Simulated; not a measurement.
**Li6MgBr8 (Fm-3m): H_Br, q = −1**

Wanted: the geometry of H_Br at charge −1 in Li6MgBr8 (Fm-3m), and the states that it brings. We take a cell of 60 host atoms with 1 Br taken out and 1 H put in.

Method: plane-wave PAW DFT, PBEsol; relaxation and single points of a defect supercell at fixed charge in a uniform background.

This is a report of a sequence of runs, with most program output left out.

## (1) The starting structure

The cell holds 60 atoms: 24 Li, 4 Mg, 31 Br and 1 H. Cell: a = 10.847 Å, b = 10.847 Å, c = 10.847 Å, α = 90.0°, β = 90.0°, γ = 90.0°. It derives from Li6MgBr8 (space group Fm-3m). Nearest the centre at fractional (0.500, 0.500, 0.755): H52 at 0.00 Å, Mg28 at 2.66 Å, Li12 at 2.71 Å, Li16 at 2.71 Å, Li7 at 2.71 Å, Li2 at 2.71 Å, Br40 at 3.76 Å, Br48 at 3.76 Å. The cell carries charge −1.

Known beforehand: the electronic dielectric constant, 3.52, and the static one, 11.03, from a response run on this crystal (DFPT, PBEsol) at that run's own cell.

The cell's shortest repeat is 10.8 Å.

The total moment is held at 1 μB.

## (2) Relaxation, PBEsol

Random displacements of about 0.05 Å break the site symmetry at the start, so that the relaxation can reach a distorted minimum if there is one. Forces are taken at one point at (¼, ¼, ¼). The cell holds 1 electron more than the neutral one, with a uniform background that keeps it neutral on the whole. The electron count is odd, so at least one spin is unpaired; this run locks the moment at 1 μB.

Input file qm1_M1.relax/input.yaml:

```yaml
crystal:
  lattice:
    - [10.84714592, 0.0, 0.0]
    - [0.0, 10.84714592, 0.0]
    - [0.0, 0.0, 10.84714592]
  atoms:
    - { symbol: Li, position: [0.25, 0.0, 0.25] }
    - { symbol: Li, position: [0.25, 0.5, 0.75] }
    - { symbol: Li, position: [0.75, 0.0, 0.75] }
    - { symbol: Li, position: [0.75, 0.5, 0.25] }
    - { symbol: Li, position: [0.0, 0.25, 0.25] }
    - { symbol: Li, position: [0.0, 0.75, 0.75] }
    - { symbol: Li, position: [0.5, 0.25, 0.75] }
    - { symbol: Li, position: [0.5, 0.75, 0.25] }
[... 48 atom lines left out ...]
    - { symbol: Br, position: [0.0, 0.25505176, 0.5] }
    - { symbol: Br, position: [0.0, 0.75505176, 0.0] }
    - { symbol: Br, position: [0.5, 0.25505176, 0.0] }
    - { symbol: Br, position: [0.5, 0.75505176, 0.5] }
  supercell: [1, 1, 1]
  defects: [{ substitution: { at: 51, symbol: H } }]
total_charge: -1
basis:
  ecutwfc: 420
  xc_grid: 2
hamiltonian:
  xc: pbesol
kpoints:
  mp_grid: { grid: [1, 1, 1], shift: [0.25, 0.25, 0.25] }
magnetization:
  spin_polarized: true
  initial_magnetization: 1
  spin_locking: { lock_magnetization: hard }
scf:
  occupations: { method: fixed }
  max_iter: 80
output:
  forces: true
  charged_corrections: { epsilon: 3.52, static_epsilon: 11.03 }
relax:
  f_tol: 0.02
  max_steps: 80
  random_displacement: { amplitude: 0.05, seed: 4166 }
checkpoint:
  write: "../qm1_M1.relax.run"
  compress: false
  write_wavefunctions: true
  write_every: 100000
```

Run with:

```sh
dft run input.yaml --threads 4 --pin off --max-ram 7536MiB --backend cpu --events-out ev --progress --plain --runs-dir out
```

Run time: 4.7 min. Hardware: 4 threads of Arm Neoverse V1, shared host; peak memory 3 GiB.

The steps of the relaxation:

```csv
step,energy less that of the first step (eV),largest force component (eV/Å)
1,0.0000,0.6657
2,-0.4097,0.6150
3,-0.6236,0.3983
4,-0.6460,0.6554
5,-0.6848,0.1069
6,-0.7002,0.0941
7,-0.7501,0.1274
8,-0.8286,0.1778
9,-0.8840,0.1457
10,-0.9034,0.0669
11,-0.9078,0.0205
12,-0.9086,0.0094
```

The atoms that moved most (Å, from the sites as typed, ahead of the random displacement, the mean shift of all atoms taken out):

```csv
atom,dx,dy,dz,length
H52,0.534,0.530,0.755,1.066
Li12,0.016,-0.584,0.113,0.595
Li16,-0.576,0.017,0.116,0.588
Mg28,0.104,0.103,-0.172,0.226
Li2,0.060,-0.124,-0.098,0.169
Br48,0.140,0.000,0.091,0.167
Li7,-0.123,0.056,-0.096,0.166
Br40,0.000,0.138,0.088,0.163
```

The largest force component ends at 0.0094 eV/Å, within the tolerance of 0.02 eV/Å. The energy fell by 0.91 eV, counted from the randomly displaced start.

Neighbours of H52 at the end:

```csv
atom,distance (Å)
Li12,1.817
Li16,1.820
Mg28,1.833
Br40,3.061
Br48,3.062
Br36,3.169
Li2,3.376
Li7,3.376
```

## (3) Levels and charges at this geometry

The relaxed structure is kept and the sampling changed to a 2×2×2 shifted mesh. This run also reports how far each state near the gap is spread, and the spin density at the nuclei.

The sampling is now a 2×2×2 shifted mesh.

Input file qm1_M1.point/input.yaml:

```yaml
crystal:
  checkpoint: "../qm1_M1.relax.run"
  host: checkpoint
total_charge: -1
basis:
  ecutwfc: 420
  xc_grid: 2
hamiltonian:
  xc: pbesol
kpoints:
  mp_grid: { grid: [2, 2, 2], shift: [0.5, 0.5, 0.5] }
magnetization:
  spin_polarized: true
  initial_magnetization: 1
  spin_locking: { lock_magnetization: hard }
scf:
  occupations: { method: fermi_dirac, width: 0.01 }
  max_iter: 80
output:
  forces: true
  eigenvalues: true
  charged_corrections:
    epsilon: 3.52
    static_epsilon: 11.03
    defect_position: [0.5, 0.5, 0.755052]
  eigenstates: { localisation: true }
  populations: true
  efg: {}
  band_densities: [{ bands: [v1, v1] }, { bands: [c1, c1] }]
  write_density: true
  write_potential: true
  volumetric_format: npy
checkpoint:
  read: "../qm1_M1.relax.run"
  write: "../qm1_M1.point.run"
  compress: false
  write_wavefunctions: false
  write_every: 100000
```

It took 4.2 min on 4 threads; peak memory 5.4 GiB; 16 min of CPU time.

Under PBEsol at a 2×2×2 shifted mesh the largest force component on this structure is 0.04 eV/Å.

States next to the filling edge at the first k-point, on the run's own zero (eigenstates.tsv). The participation number counts the atoms that a state is spread over, of 60; bands count from 0.

```csv
spin,band,energy (eV),occupation,participation,largest share on,share
down,159,2.001,1.00,24.2,Br53,0.10
down,160,2.007,1.00,27.1,Br53,0.08
down,161,2.079,1.00,29.9,Br54,0.05
down,162,2.162,1.00,24.1,Br56,0.10
down,163,2.171,1.00,21.5,Br54,0.11
down,164,2.444,1.00,4.3,H52,0.45
down,165,7.382,0.00,38.8,Mg26,0.06
down,166,7.797,0.00,43.5,Mg25,0.05
down,167,7.972,0.00,34.1,Mg28,0.10
down,168,8.085,0.00,41.5,Mg26,0.06
down,169,8.199,0.00,52.2,Li2,0.04
up,160,2.003,1.00,26.9,Br53,0.08
up,161,2.076,1.00,29.9,Br54,0.05
up,162,2.158,1.00,24.1,Br56,0.10
up,163,2.167,1.00,21.5,Br54,0.11
up,164,2.364,1.00,4.9,H52,0.41
up,165,6.909,1.00,13.4,Li2,0.15
up,166,7.615,0.00,32.7,Mg25,0.09
up,167,7.884,0.00,28.6,Mg28,0.11
up,168,7.987,0.00,54.5,Mg28,0.03
up,169,8.087,0.00,25.4,H52,0.08
up,170,8.105,0.00,53.7,Mg27,0.04
```

Under PBEsol at the first k-point of a 2×2×2 shifted mesh, the highest filled state is spin up, spread over 13 of 60 atoms, and the lowest empty one, 0.47 eV above it, is spin down, spread over 39 of 60 atoms.

Löwdin populations of the atoms near the centre, and their excess over far atoms of the same element, which can also hold differences between inequivalent host sites (the log counts sites from 0):

```csv
atom,distance from the centre (Å),electrons,excess
H52,1.07,1.619,-
Li12,2.13,2.385,-0.018
Li16,2.14,2.384,-0.019
Mg28,2.49,8.575,-0.011
Li2,2.66,2.508,0.105
Li7,2.66,2.507,0.104
Br42,3.65,7.567,0.005
Br59,3.65,7.567,0.005
```

The largest moments in the atoms' spheres: Li2 0.05, Li7 0.05, H52 0.02, Mg26 0.01, Mg27 0.01, Br33 0.01 μB.

Isotropic hyperfine couplings from the contact spin densities (Fermi contact term with core polarisation, no dipolar part), the largest:

```csv
atom,isotope,distance from the centre (Å),contact spin density (e/Å³),A (MHz)
Br46,79Br,3.95,1.82,303.2
Br39,79Br,3.95,1.81,301.8
Br33,79Br,3.97,1.77,295.5
Br60,79Br,3.89,0.951,158.3
Br44,79Br,3.89,0.942,156.8
Br30,79Br,3.78,0.874,145.6
Br49,79Br,7.62,0.856,142.6
Br31,79Br,3.78,0.855,142.4
Br50,79Br,7.66,0.762,126.8
Br51,79Br,7.66,0.762,126.8
```

Spin density in the ac plane at fractional y = 0.500, through the centre, with atoms of Li and Mg and Br within 0.45 Å of it.

Ten even steps from '0' (-0.19 × 1e-2 e/Å³) to '9' (3.19 × 1e-2 e/Å³), each cell a mean:
```
000000010100000001100110000000
000000110000000011110000000000
000000000112110012211000000000
000000001234320001111000000000
000000001466642000001100000000
000000122589864210000000000000
000000122589976432111100000000
000000002478876543221100000000
000000001345655443221100000000
000000000123343332211000000000
000000121001222221100011000000
101100011000111111000000000100
111110001100001100000000001110
111111000000000000000000001111
001111000000000000000000000000
000011100000000000000000000000
110000000000000000000000000001
010000000000000000000000000000
000000000000000000000000000000
000000000000000000000000000000
000001110000000000000000000000
000001110000000000000000000000
000000000000000000000000110000
000000000100000100000100000000
```
Columns run along a (10.8 Å), rows up along c (10.8 Å). Atoms in or near the plane, at fractional coordinates: Li at (0.26, 0.74), Li at (0.75, 0.25), Li at (0.25, 0.25), Li at (0.70, 0.76), Mg at (0.00, 0.50), Mg at (0.51, 0.98), Br at (0.26, 0.99), Br at (0.75, 0.50), Br at (0.24, 0.49), Br at (0.76, 0.01), Br at (0.00, 0.25), Br at (0.01, 0.74), Br at (0.50, 0.24).

Electrostatic potential energy in the ac plane at fractional y = 0.500, through the centre, with atoms of Li and Mg and Br within 0.45 Å of it. With pseudopotentials it is smooth inside the atoms' cores, unlike the true potential.

Values in eV, 13 rows by 16 columns, each cell a mean:
```
  9   9   5 -30 -54 -14   3 -23 -47  -6   4 -23 -39  -5   8   9
  7   8   8   5   3   6   7   4   2   5   6   4   5   8   9   7
-39  -4   6  -2  -7   4   8   9   7   5  -5 -16   1   7   5 -24
-64 -15   5 -10 -21   2   8  10   9   7  -5 -16   1   7   3 -46
 -5   5   7   4   3   7   9  10  10   8   6   5   6   8   7   0
-16   1   4 -18 -20   4   9  10  10   9   6 -18 -29  -1   3 -11
-55  -5  -4 -60 -64  -7   8   9  10   9   2 -52 -67 -15   0 -41
 -5   3   5 -12 -14   5   9   9   9   9   7  -5 -11   3   5  -3
-14   4   7   4   2   6   7   1  -2   6   7   3   1   6   6  -9
-66 -12   4 -14 -23   1   1 -50 -63 -10   4 -16 -22   2  -1 -56
-24   2   6  -2  -6   4   4 -29 -40  -3   6  -1  -3   5   5 -17
  8   8   8   4   1   6   7   3   2   5   7   0  -5   5   8   8
  9   9   5 -32 -57 -16   3 -17 -36  -5   2 -45 -65 -17   8   9
```
Columns run along a (10.8 Å; values clipped at the 3rd and 97th percentile), rows up along c (10.8 Å). Atoms in or near the plane, at fractional coordinates: Li at (0.26, 0.74), Li at (0.75, 0.25), Li at (0.25, 0.25), Li at (0.70, 0.76), Mg at (0.00, 0.50), Mg at (0.51, 0.98), Br at (0.26, 0.99), Br at (0.75, 0.50), Br at (0.24, 0.49), Br at (0.76, 0.01), Br at (0.00, 0.25), Br at (0.01, 0.74), Br at (0.50, 0.24).

Valence density in the ac plane at fractional y = 0.500, through the centre, with atoms of Li and Mg and Br within 0.45 Å of it. It is the smooth field of the valence electrons, not physical close to the nuclei.

Values in e/Å³, 13 rows by 16 columns, each cell a mean:
```
 0  0  0  1  1  1  0  3  9  0  0  1  1  1  0  0
 0  0  0  0  0  0  0  0  0  0  0  0  0  0  0  0
 1  1  0  0  1  0  0  0  0  0  1  2  0  0  0  1
 1  1  0  1  3  0  0  0  0  0  1  2  0  0  0  1
 1  0  0  0  0  0  0  0  0  0  0  0  0  0  0  0
 2  0  0  1  1  0  0  0  0  0  0  1  1  0  0  1
11  0  1  1  1  1  0  0  0  0  0  1  1  1  0  6
 0  0  0  1  1  0  0  0  0  0  0  1  1  0  0  0
 1  0  0  0  0  0  0  0  0  0  0  0  0  0  0  1
 1  1  0  1  3  0  0  1  1  1  0  2  3  0  0  1
 1  0  0  0  1  0  0  1  1  0  0  0  0  0  0  1
 0  0  0  0  0  0  0  0  0  0  0  0  1  0  0  0
 0  0  0  1  1  1  0  2  6  0  0  1  1  1  0  0
```
Columns run along a (10.8 Å), rows up along c (10.8 Å). Atoms in or near the plane, at fractional coordinates: Li at (0.26, 0.74), Li at (0.75, 0.25), Li at (0.25, 0.25), Li at (0.70, 0.76), Mg at (0.00, 0.50), Mg at (0.51, 0.98), Br at (0.26, 0.99), Br at (0.75, 0.50), Br at (0.24, 0.49), Br at (0.76, 0.01), Br at (0.00, 0.25), Br at (0.01, 0.74), Br at (0.50, 0.24).

## (4) A variation

The same structure is run with another model, to see what that does to the forces and levels; the change is named below.

Input file qm1_M1.try0/input.yaml:

```yaml
crystal:
  lattice:
    - [10.84714592, 0.0, 0.0]
    - [0.0, 10.84714592, 0.0]
    - [0.0, 0.0, 10.84714592]
  atoms:
    - { symbol: Li, position: [0.25131632, -0.00037207, 0.24862324] }
    - { symbol: Li, position: [0.25583918, 0.48884269, 0.74126948] }
[... 4 atom lines left out ...]
    - { symbol: Li, position: [0.48897879, 0.25550753, 0.74143305] }
[... 4 atom lines left out ...]
    - { symbol: Li, position: [0.50185159, 0.6964423, 0.7607642] }
[... 3 atom lines left out ...]
    - { symbol: Li, position: [0.69725667, 0.50183173, 0.76101145] }
[... 11 atom lines left out ...]
    - { symbol: Mg, position: [0.50994463, 0.50978747, -0.01552802] }
[... 1 atom line left out ...]
    - { symbol: Br, position: [0.25480394, 0.74722065, 0.74964578] }
    - { symbol: Br, position: [0.74722935, 0.2549026, 0.74963431] }
[... 4 atom lines left out ...]
    - { symbol: Br, position: [0.74920729, 0.74908631, 0.7505732] }
[... 5 atom lines left out ...]
    - { symbol: Br, position: [0.26218336, 0.50241353, -0.00701499] }
[... 1 atom line left out ...]
    - { symbol: Br, position: [0.75296226, 0.50068613, 0.50123252] }
[... 7 atom lines left out ...]
    - { symbol: H, position: [0.54951928, 0.5491956, 0.82495881] }
[... 6 atom lines left out ...]
    - { symbol: Br, position: [0.50247226, 0.26213547, -0.00686501] }
    - { symbol: Br, position: [0.50067493, 0.75300379, 0.50116648] }
  host:
    repeats: [1, 1, 1]
    atoms:
      - { symbol: Li, position: [0.25, 0.0, 0.25] }
      - { symbol: Li, position: [0.25, 0.5, 0.75] }
      # ... 58 more atoms of the perfect host
total_charge: -1
basis:
  ecutwfc: "800 eV"
  xc_grid: 2
hamiltonian:
  xc: rpbe
kpoints:
  mp_grid: { grid: [1, 1, 1], shift: [0.25, 0.25, 0.25] }
magnetization:
  spin_polarized: true
  initial_magnetization: 1
  spin_locking: { lock_magnetization: hard }
scf:
  occupations: { method: fixed }
  initial_density: { chi_scale: 0.1 }
  max_iter: 80
output:
  forces: true
  eigenvalues: true
  charged_corrections:
    epsilon: 3.52
    static_epsilon: 11.03
    defect_position: [0.5, 0.5, 0.755052]
```

Run time: 3.2 min. Hardware: 4 threads; peak memory 6.8 GiB.

The change under test: scf.initial_density.chi_scale = 0.1, basis.ecutwfc = "800 eV" (was 420) and hamiltonian.xc = "rpbe" (was "pbesol"). Keys that steer the run, such as step limits, occupations and the start, can differ too, as the input shows.

With another functional, other potentials or another cell content the total energies don't compare. The largest force component is 0.148 eV/Å, against 0.009 at the end of the first run.

From the caveats of place-levels on the PBEsol run of this state at a 2×2×2 shifted mesh, each cut to its opening words:

- charge −1 (1 μB): a band-filling correction moves a carrier to the host's band edge, which changes its energy by -0.279 eV
- charge −1 (1 μB): its displacements don't fall off away from the defect: farther atoms stand 0.04 Å off the host's places

## (5) Outcome

| Property | Result |
| --- | --- |
| charge | −1 |
| total moment | 1.00 μB, locked in the input |
| energy gained in the first finished relaxation of this state as set up | 0.91 eV, from the randomly displaced start |
| largest displacement from the ideal sites | 1.07 Å |
| neighbours of H52 | Li 1.82, Li 1.82, Mg 1.83, Br 3.06, Br 3.06, Br 3.17 Å |
| move of H52 off its site | 1.07 Å |
| highest filled state at the first k-point | spin up, spread over 13 of 60 atoms |
| lowest empty state at the first k-point | 0.47 eV above it, spin down, spread over 39 of 60 atoms |

In words: At charge −1 the cell relaxes by 0.91 eV from its start (a figure that depends in part on that start) in its first finished relaxation; after the last one (PBEsol) atoms stand up to 1.07 Å from the ideal sites; at the first k-point the highest filled state is spread over 13 of 60 atoms and the lowest empty one lies 0.47 eV above it. place-levels (PBEsol) holds charge −1 at 1 μB, and puts (0/−1) at 5.01 eV (with band filling) above the valence top, with a gap of 4.68 eV. The energy fell by 0.909 eV from the randomly displaced start; against the sites as typed, H52 ends farthest off, by 1.07 Å, once the mean shift is taken out. H52 ends 1.07 Å from where it was put, so the defect's name tells the start alone. Against a neutral run at the same places, place-levels reads the difference in charge as narrow (1.54 Å where it is widest against the cell, wide from 1.88 Å); the carrier so read can be that of either run. Under PBEsol at a 2×2×2 shifted mesh, the place-levels run that reads this state adds a band-filling term of -0.28 eV, which it does where it finds carriers beyond a band edge of the host. Under PBEsol the spin or a carrier reads as spread out; as far as it is, those hyperfine couplings shrink as the cell grows and aren't those of a centre alone. What this leaves open: PBEsol makes the gap too small and tends to spread out bound carriers.

[Logs are printed without paths, hosts, clocks, repeated set-up lines and the standing remarks that a program may print on its own settings, such as how far it seeks lower states.]

[Hosts, paths, dates, database ids (printed as entryN), source tags and the programs' standing remarks are cut or masked in the printed files.]

[A defect's name tells the site on which it was built; relaxed atoms can leave that site.]

[For some hosts the program warned that the k-mesh of the response run may be too coarse for force constants and the static dielectric constant; such warnings are not shown here.]
